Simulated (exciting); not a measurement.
# NaMgF3: the Mg K edge from the Bethe–Salpeter equation

How far do the exchange and direct terms reshape the Mg K edge of NaMgF3?

Calculated with exciting sodium; X-ray absorption, core-level Bethe-Salpeter equation, exchange and statically screened direct term, Tamm-Dancoff, all-electron LAPW+lo LDA.

## (1) The starting structure

The structure is cubic, space group Pm-3m (No. 221). The conventional cell has a = 3.951 Å, b = 3.951 Å, c = 3.951 Å, α = 90.00°, β = 90.00°, γ = 90.00°. Nearest to Mg lie 6 F at 1.98 Å. Nearest to Na lie 12 F at 2.79 Å. F has 2 Mg at 1.98 Å and 4 Na at 2.79 Å nearest. Farther neighbours and most contacts between anions are not listed.

Structure file:

```xyz
5
Lattice="3.9508 0.0000 0.0000 0.0000 3.9508 0.0000 0.0000 0.0000 3.9508" Properties=species:S:1:pos:R:3 pbc="T T T"
Mg    1.9754    1.9754    1.9754
Na    0.0000    0.0000    0.0000
F     0.0000    1.9754    1.9754
F     1.9754    0.0000    1.9754
F     1.9754    1.9754    0.0000
```

Differences between curves are given as r.m.s. difference over r.m.s. height.

## (2) The self-consistent potential

The species files are the program's own, with muffin-tin radii set in the input.

Contents of input.xml:

```
<input>
  <title>NaMgF3</title>
  <structure speciespath="." autormt="false" epslat="1.0e-5">
    <crystal>
      <basevect>7.4660036711 0.0000000000 0.0000000000</basevect>
      <basevect>0.0000000000 7.4660036711 0.0000000000</basevect>
      <basevect>0.0000000000 0.0000000000 7.4660036711</basevect>
    </crystal>
    <species speciesfile="Mg.xml" rmt="2.099">
      <atom coord="0.5000000000 0.5000000000 0.5000000000"/>
    </species>
    <species speciesfile="Na.xml" rmt="2.207">
      <atom coord="0.0000000000 0.0000000000 0.0000000000"/>
    </species>
    <species speciesfile="F.xml" rmt="1.522">
      <atom coord="0.0000000000 0.5000000000 0.5000000000"/>
      <atom coord="0.5000000000 0.0000000000 0.5000000000"/>
      <atom coord="0.5000000000 0.5000000000 0.0000000000"/>
    </species>
  </structure>
  <groundstate do="fromscratch" xctype="LDA_PW" ngridk="4 4 4" rgkmax="7" gmaxvr="14" nempty="8" swidth="0.001" maxscl="100" epsengy="1e-5"/>
</input>
```

Run with:

```
OMP_NUM_THREADS=1 mpirun -n 2 exciting
```

Numbers of over 12 decimals in the logs are rounded to 6 here.

What it wrote:

```text
EXCITING SODIUM started
********************************************************************************
* Ground-state run starting from atomic densities                              *
********************************************************************************
+ Starting initialization                                                      +
[... lattice and species ...]
 Spin treatment                             :    spin-unpolarised
 Number of Bravais lattice symmetries       :      48
[...]
+ Self-consistent loop stopped                                                 +
 STATE.OUT is written
********************************************************************************
* Groundstate module stopped                                                   *
********************************************************************************
 Total time spent (seconds)                 :        64.06
- CAUTION! Warnings have been written in file WARNING.OUT !                    -
| EXCITING SODIUM stopped                                                      =
[key lines of the parts left out:]
Total energy                               :      -659.64820438
Fermi energy                               :         0.04283932
```

The job ended after 66 s (2 MPI ranks of Arm Neoverse V1, shared host).

The warnings file holds hints only, no warning.

The mesh shows a gap of 5.63 eV. Core levels (Dirac, from the valence top):

```csv
atom,level,energy (eV)
Mg,1s1/2,-1243.7
Na,1s1/2,-1019.3
F,1s1/2,-646.8
```

## (3) A richer basis for the empty states

Each species file gets more local orbitals, built from u and its energy derivative at 0.15 Ha and u at 0.9 Ha.

input.xml is that of step 2.

Contents of SPECIES.xml, added lines:

```
<lo l="L">  <!-- L = 0, 1, 2 -->
  <wf matchingOrder="0" trialEnergy="0.1500" searchE="false"/>
  <wf matchingOrder="1" trialEnergy="0.1500" searchE="false"/>
  <wf matchingOrder="0" trialEnergy="0.9000" searchE="false"/>
</lo>
```

Run with:

```
OMP_NUM_THREADS=1 mpirun -n 2 exciting
```

What it wrote:

```text
EXCITING SODIUM started
********************************************************************************
* Ground-state run starting from atomic densities                              *
********************************************************************************
+ Starting initialization                                                      +
[... lattice and species ...]
 Spin treatment                             :    spin-unpolarised
 Number of Bravais lattice symmetries       :      48
[...]
+ Self-consistent loop stopped                                                 +
 STATE.OUT is written
********************************************************************************
* Groundstate module stopped                                                   *
********************************************************************************
 Total time spent (seconds)                 :        64.75
- CAUTION! Warnings have been written in file WARNING.OUT !                    -
| EXCITING SODIUM stopped                                                      =
[key lines of the parts left out:]
Total energy                               :      -659.64988786
Fermi energy                               :         0.04345422
```

Elapsed: 66 s, on 2 MPI ranks.

Against the first ground state the total energy moves by -9 meV an atom and the gap by -0.01 eV.

## (4) Screening, kernels and BSE for Mg atom 1

The absorber has 6 F at 1.98 Å (octahedral, site symmetry m-3m).

Edit input.xml of step 3 so:

```diff
@@ -20,3 +20,20 @@
   </structure>
-  <groundstate do="fromscratch" xctype="LDA_PW" ngridk="4 4 4" rgkmax="7" gmaxvr="14" nempty="8" swidth="0.001" maxscl="100" epsengy="1e-5"/>
+  <groundstate do="skip" xctype="LDA_PW" ngridk="4 4 4" rgkmax="7" gmaxvr="14" nempty="8" swidth="0.001" maxscl="100" epsengy="1e-5"/>
+  <xs xstype="BSE" ngridk="4 4 4" ngridq="4 4 4" vkloff="0.097 0.273 0.493" rgkmax="7" nempty="27" gqmax="3" lmaxapwwf="5" lmaxemat="2" broad="0.01654" tevout="true">
+    <energywindow intv="45.472 47.089" points="440"/>
+    <screening screentype="full" nempty="47"/>
+    <BSE xas="true" xasspecies="1" xasatom="1" xasedge="K" bsetype="singlet" nstlxas="1 23"/>
+    <qpointset>
+      <qpoint>0 0 0</qpoint>
+    </qpointset>
+    <plan>
+      <doonly task="xsgeneigvec"/>
+      <doonly task="writepmatxs"/>
+      <doonly task="scrgeneigvec"/>
+      <doonly task="scrwritepmat"/>
+      <doonly task="screen"/>
+      <doonly task="scrcoulint"/>
+      <doonly task="exccoulint"/>
+    </plan>
+  </xs>
 </input>
```

Contents of input.xml for the last start (plan only):

```
  <plan>
    <doonly task="bse"/>
  </plan>
```

Run with:

```
OMP_NUM_THREADS=1 mpirun -n 2 exciting
OMP_NUM_THREADS=2 exciting
```

What it wrote:

```text
| EXCITING SODIUM started for task xsgeneigvec ( 301)                          =
One-shot GS runs for BSE calculations
One-shot GS runs for k+qmt/2 grids
Info(xsgeneigvec): Generating eigenvectors for Q-point      1
Info(xsgeneigvec): Generation of eigenvectors finished
| EXCITING SODIUM started for task writepmatxs ( 320)                          =
Info(writepmatxs): Momentum matrix elements finished
| EXCITING SODIUM started for task scrgeneigvec ( 401)                         =
One-shot GS runs for BSE calculations
One-shot GS runs for k+qmt/2 grids
[...]
Info(setup_bse_block): Setting up RR part of hamiltonian
Info(setup_bse_block): Singlet spin state
Info(bse): Diagonalizing RR Hamiltonian (TDA)
Info(bse): Invoking Lapack routine ZHEEVR
      2944 eigen solutions found in the interval:
         i1=       1 i2=    2944
Info(bse): Writing excition energies and oscillator strengths to text file.
Info(makespectrum_dist): Making spectrum using formula for coupling with time reversed AR basis.
Info(makespectrum_dist): Using formalism for vanishing momentum transfer.
Info(writederived): Writing quantities derived from the macroscopic dielectric function.
Info(bselauncher): Spectrum finished for iqmt=  1
Info(bselauncher): All done for BSE type singlet
```

Run time: 25 min. Hardware: 2 MPI ranks.

Wall time by task: xsgeneigvec 27 s, writepmatxs 12 s, scrgeneigvec 28 s, scrwritepmat 6.1 s, screen 4.6 min, scrcoulint 9.4 min, exccoulint 9.6 min, bse 22 s.

The Mg K spectrum of Mg atom 1 (energy from the Kohn–Sham onset, core level to the lowest empty state found on the meshes used, 1249.35 eV; the ground-state mesh sets it, and the shifted mesh has its lowest transition 0.35 eV above it; Im ε scaled to the maximum of the singlet run; cut below the end of the band set):

```csv
E (eV),Im ε
-3.0,0.02
-2.5,0.03
-2.0,0.04
-1.5,0.05
-1.0,0.08
-0.5,0.15
0.0,0.21
0.5,0.25
1.0,0.33
1.5,0.37
2.0,0.47
2.5,0.67
3.0,0.85
3.5,0.82
4.0,0.76
4.5,0.75
5.0,0.85
5.5,1.00
6.0,0.79
6.5,0.73
7.0,0.63
7.5,0.46
8.0,0.34
8.5,0.27
9.0,0.25
9.5,0.27
10.0,0.31
10.5,0.34
11.0,0.36
11.5,0.39
12.0,0.36
12.5,0.35
13.0,0.33
13.5,0.34
14.0,0.31
14.5,0.24
15.0,0.22
15.5,0.19
16.0,0.15
16.5,0.11
17.0,0.09
17.5,0.08
18.0,0.06
18.5,0.05
19.0,0.05
19.5,0.05
20.0,0.05
20.5,0.05
```

Maxima (height): 3.2 eV (0.87), 5.5 eV (1.00) and 11.5 eV (0.39).

The Hamiltonian has 2944 rows. The lowest groups of eigenvalues and the brightest ones, on the scale above (the program counts from the shifted mesh's onset, 0.35 eV higher). Core spinors bring spin-forbidden partners, so dark means forbidden by spin or by symmetry, and the shifted mesh splits states that symmetry would keep together:

```csv
energy (eV),states within 10 meV,relative strength
-1.867,2,dark
-0.751,2,0.053
-0.628,2,0.058
-0.375,2,0.13
-0.271,2,0.043
-0.198,2,0.18
2.846,2,0.39
3.063,4,0.47
3.205,4,0.43
3.296,2,0.38
5.188,2,0.41
5.523,2,0.67
5.627,4,1.00
```

## (5) Independent particles

Edit input.xml of step 4 so:

```diff
@@ -24,3 +24,3 @@
     <screening screentype="full" nempty="47"/>
-    <BSE xas="true" xasspecies="1" xasatom="1" xasedge="K" bsetype="singlet" nstlxas="1 23"/>
+    <BSE xas="true" xasspecies="1" xasatom="1" xasedge="K" bsetype="IP" nstlxas="1 23"/>
     <qpointset>
@@ -29,9 +29,3 @@
     <plan>
-      <doonly task="xsgeneigvec"/>
-      <doonly task="writepmatxs"/>
-      <doonly task="scrgeneigvec"/>
-      <doonly task="scrwritepmat"/>
-      <doonly task="screen"/>
-      <doonly task="scrcoulint"/>
-      <doonly task="exccoulint"/>
+      <doonly task="bse"/>
     </plan>
```

Run with:

```
OMP_NUM_THREADS=2 exciting
```

What it wrote:

```text
| EXCITING SODIUM started for task bse ( 445)                                  =
Info(bselauncher): Init time:    0.664755
Info(bselauncher): Setting up and diagonalizing BSE Hamiltonian.
Info(bselauncher): Using momentum transfer vectors from list :   1 to  1
Info(bselauncher): Distributing qmt-points over   1 processes.
Info(bselauncher): BSE type: IP
Info(bselauncher): Momentum transfer list index: iqmt=  1
Info(bselauncher): Momentum transfer: vqmtl=   0.000   0.000   0.000
Info(bse): Inspecting occupations...
Info(setranges_modxs): Number of non-reduced k-points:       64
[...]
highest unoccupied state:  43
  Opening gap with a scissor of:      0.000/H      0.000/eV
Info(select_transitions): Number of participating transitions:    2944
Info(bse): Selecting transitions...
Info(bse):bsegap (eV):  1249.693818
Info(bse): IP requested, nothing much to do
Info(bse): Writing excition energies and oscillator strengths to text file.
Info(makespectrum_dist): Making spectrum using formula for coupling with time reversed AR basis.
Info(makespectrum_dist): Using formalism for vanishing momentum transfer.
Info(writederived): Writing quantities derived from the macroscopic dielectric function.
Info(bselauncher): Spectrum finished for iqmt=  1
Info(bselauncher): All done for BSE type IP
```

Wall time 1.5 s (2 threads).

Maxima (height): 10.7 eV (0.86), 13.8 eV (0.50) and 17.3 eV (0.96). The spectrum differs from the singlet run by 106 % r.m.s. Moving the earlier curve by +7.2 eV leaves 54 %. The highest maximum lies at 17.3 eV (0.96), against 5.5 eV (1.00).

## (6) Exchange alone

Edit input.xml of step 5 so:

```diff
@@ -24,3 +24,3 @@
     <screening screentype="full" nempty="47"/>
-    <BSE xas="true" xasspecies="1" xasatom="1" xasedge="K" bsetype="IP" nstlxas="1 23"/>
+    <BSE xas="true" xasspecies="1" xasatom="1" xasedge="K" bsetype="RPA" nstlxas="1 23"/>
     <qpointset>
```

Run with:

```
OMP_NUM_THREADS=2 exciting
```

What it wrote:

```text
| EXCITING SODIUM started for task bse ( 445)                                  =
Info(bselauncher): Init time:    0.665033
Info(bselauncher): Setting up and diagonalizing BSE Hamiltonian.
Info(bselauncher): Using momentum transfer vectors from list :   1 to  1
Info(bselauncher): Distributing qmt-points over   1 processes.
Info(bselauncher): BSE type: RPA
Info(bselauncher): Momentum transfer list index: iqmt=  1
Info(bselauncher): Momentum transfer: vqmtl=   0.000   0.000   0.000
Info(bse): Inspecting occupations...
Info(setranges_modxs): Number of non-reduced k-points:       64
[...]
Info(setup_bse_block): Setting up RR part of hamiltonian
Info(setup_bse_block): Using RPA approximation
Info(bse): Diagonalizing RR Hamiltonian (TDA)
Info(bse): Invoking Lapack routine ZHEEVR
      2944 eigen solutions found in the interval:
         i1=       1 i2=    2944
Info(bse): Writing excition energies and oscillator strengths to text file.
Info(makespectrum_dist): Making spectrum using formula for coupling with time reversed AR basis.
Info(makespectrum_dist): Using formalism for vanishing momentum transfer.
Info(writederived): Writing quantities derived from the macroscopic dielectric function.
Info(bselauncher): Spectrum finished for iqmt=  1
Info(bselauncher): All done for BSE type RPA
```

The job ended after 24 s (2 threads).

Maxima (height): 10.7 eV (0.85), 13.8 eV (0.50) and 17.3 eV (0.96). The spectrum is that of the independent-particle run within 1 %.

## (7) Direct term alone

Edit input.xml of step 6 so:

```diff
@@ -24,3 +24,3 @@
     <screening screentype="full" nempty="47"/>
-    <BSE xas="true" xasspecies="1" xasatom="1" xasedge="K" bsetype="RPA" nstlxas="1 23"/>
+    <BSE xas="true" xasspecies="1" xasatom="1" xasedge="K" bsetype="triplet" nstlxas="1 23"/>
     <qpointset>
```

Run with:

```
OMP_NUM_THREADS=2 exciting
```

What it wrote:

```text
| EXCITING SODIUM started for task bse ( 445)                                  =
Info(bselauncher): Init time:    0.662451
Info(bselauncher): Setting up and diagonalizing BSE Hamiltonian.
Info(bselauncher): Using momentum transfer vectors from list :   1 to  1
Info(bselauncher): Distributing qmt-points over   1 processes.
Info(bselauncher): BSE type: triplet
Info(bselauncher): Momentum transfer list index: iqmt=  1
Info(bselauncher): Momentum transfer: vqmtl=   0.000   0.000   0.000
Info(bse): Inspecting occupations...
[...]
Info(setup_bse_block): Setting up RR part of hamiltonian
Info(setup_bse_block): Triplet spin state
Info(bse): Diagonalizing RR Hamiltonian (TDA)
Info(bse): Invoking Lapack routine ZHEEVR
      2944 eigen solutions found in the interval:
         i1=       1 i2=    2944
Info(bse): Writing excition energies and oscillator strengths to text file.
Info(makespectrum_dist): Making spectrum using formula for coupling with time reversed AR basis.
Info(makespectrum_dist): Using formalism for vanishing momentum transfer.
Info(writederived): Writing quantities derived from the macroscopic dielectric function.
Info(bselauncher): Spectrum finished for iqmt=  1
Info(bselauncher): All done for BSE type triplet
```

Wall time 22 s (2 threads).

Maxima (height): 3.2 eV (0.88), 5.5 eV (1.00) and 11.5 eV (0.39). The spectrum is that of the singlet run within 1 %.

## (8) A changed run

In this try the input is made faulty on purpose, to show what that does.

Edit input.xml of step 7 so:

```diff
@@ -21,6 +21,6 @@
   <groundstate do="skip" xctype="LDA_PW" ngridk="4 4 4" rgkmax="7" gmaxvr="14" nempty="8" swidth="0.001" maxscl="100" epsengy="1e-5"/>
-  <xs xstype="BSE" ngridk="4 4 4" ngridq="4 4 4" vkloff="0.097 0.273 0.493" rgkmax="7" nempty="27" gqmax="3" lmaxapwwf="5" lmaxemat="2" broad="0.01654" tevout="true">
+  <xs xstype="BSE" ngridk="2 2 2" ngridq="2 2 2" vkloff="0 0 0" rgkmax="7" nempty="27" gqmax="3" lmaxapwwf="5" lmaxemat="2" broad="0.01654" tevout="true">
     <energywindow intv="45.472 47.089" points="440"/>
     <screening screentype="full" nempty="47"/>
-    <BSE xas="true" xasspecies="1" xasatom="1" xasedge="K" bsetype="triplet" nstlxas="1 23"/>
+    <BSE xas="true" xasspecies="1" xasatom="1" xasedge="K" bsetype="singlet" nstlxas="1 23"/>
     <qpointset>
@@ -29,3 +29,9 @@
     <plan>
-      <doonly task="bse"/>
+      <doonly task="xsgeneigvec"/>
+      <doonly task="writepmatxs"/>
+      <doonly task="scrgeneigvec"/>
+      <doonly task="scrwritepmat"/>
+      <doonly task="screen"/>
+      <doonly task="scrcoulint"/>
+      <doonly task="exccoulint"/>
     </plan>
```

Contents of input.xml for the last start (plan only):

```
  <plan>
    <doonly task="bse"/>
  </plan>
```

Run with:

```
OMP_NUM_THREADS=1 mpirun -n 2 exciting
OMP_NUM_THREADS=2 exciting
```

What it wrote:

```text
| EXCITING SODIUM started for task xsgeneigvec ( 301)                          =
One-shot GS runs for BSE calculations
One-shot GS runs for k+qmt/2 grids
Info(xsgeneigvec): Generating eigenvectors for Q-point      1
Info(xsgeneigvec): Generation of eigenvectors finished
| EXCITING SODIUM started for task writepmatxs ( 320)                          =
Info(writepmatxs): Momentum matrix elements finished
| EXCITING SODIUM started for task scrgeneigvec ( 401)                         =
One-shot GS runs for BSE calculations
One-shot GS runs for k+qmt/2 grids
[...]
Info(setup_bse_block): Setting up RR part of hamiltonian
Info(setup_bse_block): Singlet spin state
Info(bse): Diagonalizing RR Hamiltonian (TDA)
Info(bse): Invoking Lapack routine ZHEEVR
       368 eigen solutions found in the interval:
         i1=       1 i2=     368
Info(bse): Writing excition energies and oscillator strengths to text file.
Info(makespectrum_dist): Making spectrum using formula for coupling with time reversed AR basis.
Info(makespectrum_dist): Using formalism for vanishing momentum transfer.
Info(writederived): Writing quantities derived from the macroscopic dielectric function.
Info(bselauncher): Spectrum finished for iqmt=  1
Info(bselauncher): All done for BSE type singlet
```

Elapsed: 2.2 min, on 2 MPI ranks.

Wall time by task: xsgeneigvec 5.8 s, writepmatxs 3.7 s, scrgeneigvec 10 s, scrwritepmat 3.1 s, screen 18 s, scrcoulint 15 s, exccoulint 73 s, bse 0.78 s.

The input has a fault: a coarse mesh through the zone centre samples only symmetric points. In all it changes the k mesh from 4×4×4 to 2×2×2 and mesh offset from shifted to 0 0 0. The spectrum differs from the singlet run by 48 % r.m.s. The highest maximum lies at 6.4 eV (1.46), against 5.5 eV (1.00). The first bright state moves from -0.75 to 0.62 eV. The lowest bare transition of this run lies at 0.00 eV, against 0.35. A coarse mesh samples few band energies, and it inflates the long-range part of the attraction. Symmetric points repeat the same band energies.

```csv
E (eV),first run,this run
-3.0,0.02,0.02
-2.0,0.04,0.03
-1.0,0.08,0.05
0.0,0.21,0.14
1.0,0.33,0.27
2.0,0.47,0.60
3.0,0.85,0.57
4.0,0.76,0.75
5.0,0.85,0.43
6.0,0.79,0.88
7.0,0.63,0.71
8.0,0.34,0.49
9.0,0.25,0.55
10.0,0.31,0.18
11.0,0.36,0.26
12.0,0.36,0.12
13.0,0.33,0.27
14.0,0.31,0.59
15.0,0.22,0.18
16.0,0.15,0.24
17.0,0.09,0.06
18.0,0.06,0.03
19.0,0.05,0.02
20.0,0.05,0.02
```

## (9) From independent particles to the full kernel

```csv
level,curve passes 0.15 (eV),highest maximum (eV),its height
IP,6.9,17.3,0.96
RPA,6.9,17.3,0.96
direct only,-0.4,5.5,1.00
singlet,-0.4,5.5,1.00
```

```csv
E (eV),IP,RPA,direct only,singlet
-3.0,0.00,0.00,0.02,0.02
-2.0,0.01,0.01,0.04,0.04
-1.0,0.01,0.01,0.08,0.08
0.0,0.01,0.01,0.21,0.21
1.0,0.01,0.01,0.33,0.33
2.0,0.02,0.02,0.47,0.47
3.0,0.04,0.04,0.86,0.85
4.0,0.05,0.05,0.76,0.76
5.0,0.10,0.10,0.85,0.85
6.0,0.15,0.15,0.79,0.79
7.0,0.16,0.16,0.63,0.63
8.0,0.21,0.20,0.34,0.34
9.0,0.29,0.29,0.25,0.25
10.0,0.58,0.57,0.31,0.31
11.0,0.81,0.81,0.36,0.36
12.0,0.47,0.47,0.36,0.36
13.0,0.47,0.47,0.33,0.33
14.0,0.49,0.49,0.31,0.31
15.0,0.46,0.45,0.22,0.22
16.0,0.72,0.72,0.15,0.15
17.0,0.91,0.91,0.09,0.09
18.0,0.74,0.75,0.06,0.06
19.0,0.48,0.49,0.05,0.05
20.0,0.23,0.23,0.05,0.05
```

## (10) What came out

```
absorber and edge   : Mg K, atom 1
surroundings        : 6 F at 1.98 Å (octahedral, site symmetry m-3m)
first bright state  : -0.75 eV from the Kohn–Sham onset, on this mesh
highest maximum     : 5.5 eV
cost of the BSE run : 25 min on 2 MPI ranks of Arm Neoverse V1, shared host; the last task ran on as many threads
```

**Reading.** Is a core exciton bound? Yes on this mesh: the first bright state (over 5 % of the brightest) lies at -0.75 eV from the Kohn–Sham onset and at -1.10 eV from the lowest bare transition of its own mesh; weaker or dark states reach down to -1.87 eV. Exchange alone changes the independent-particle spectrum by 0.5 % r.m.s. Leaving exchange out of the full kernel changes the spectrum by 0.5 % r.m.s. With 64 k points the binding energies are rough, and fine structure above the first lines is partly noise of the mesh. Exchange and the short-range direct term aren't converged in the kernel cutoff. The zero comes from the unshifted 4×4×4 ground-state mesh; it is exact only where the band minimum lies on that mesh. The Kohn–Sham onset, 1249 eV, is no photon energy (tabulated edge of the element: 1303 eV): the scale needs a rigid shift. Bands and screening come from semilocal DFT, whose small gap overscreens. Vibrations and energy-dependent lifetimes are left out. The structure is a Materials Project entry, computed there, and may be a hypothetical form.

[Banner, clock and machine lines of the logs are left out without a mark of their own.]

[Logs are printed without paths, hosts, clocks, repeated set-up lines and the standing remarks that a program may print on its own settings, such as how far it seeks lower states.]

[Hosts, paths, dates, database ids (printed as entryN), source tags and the programs' standing remarks are cut or masked in the printed files.]
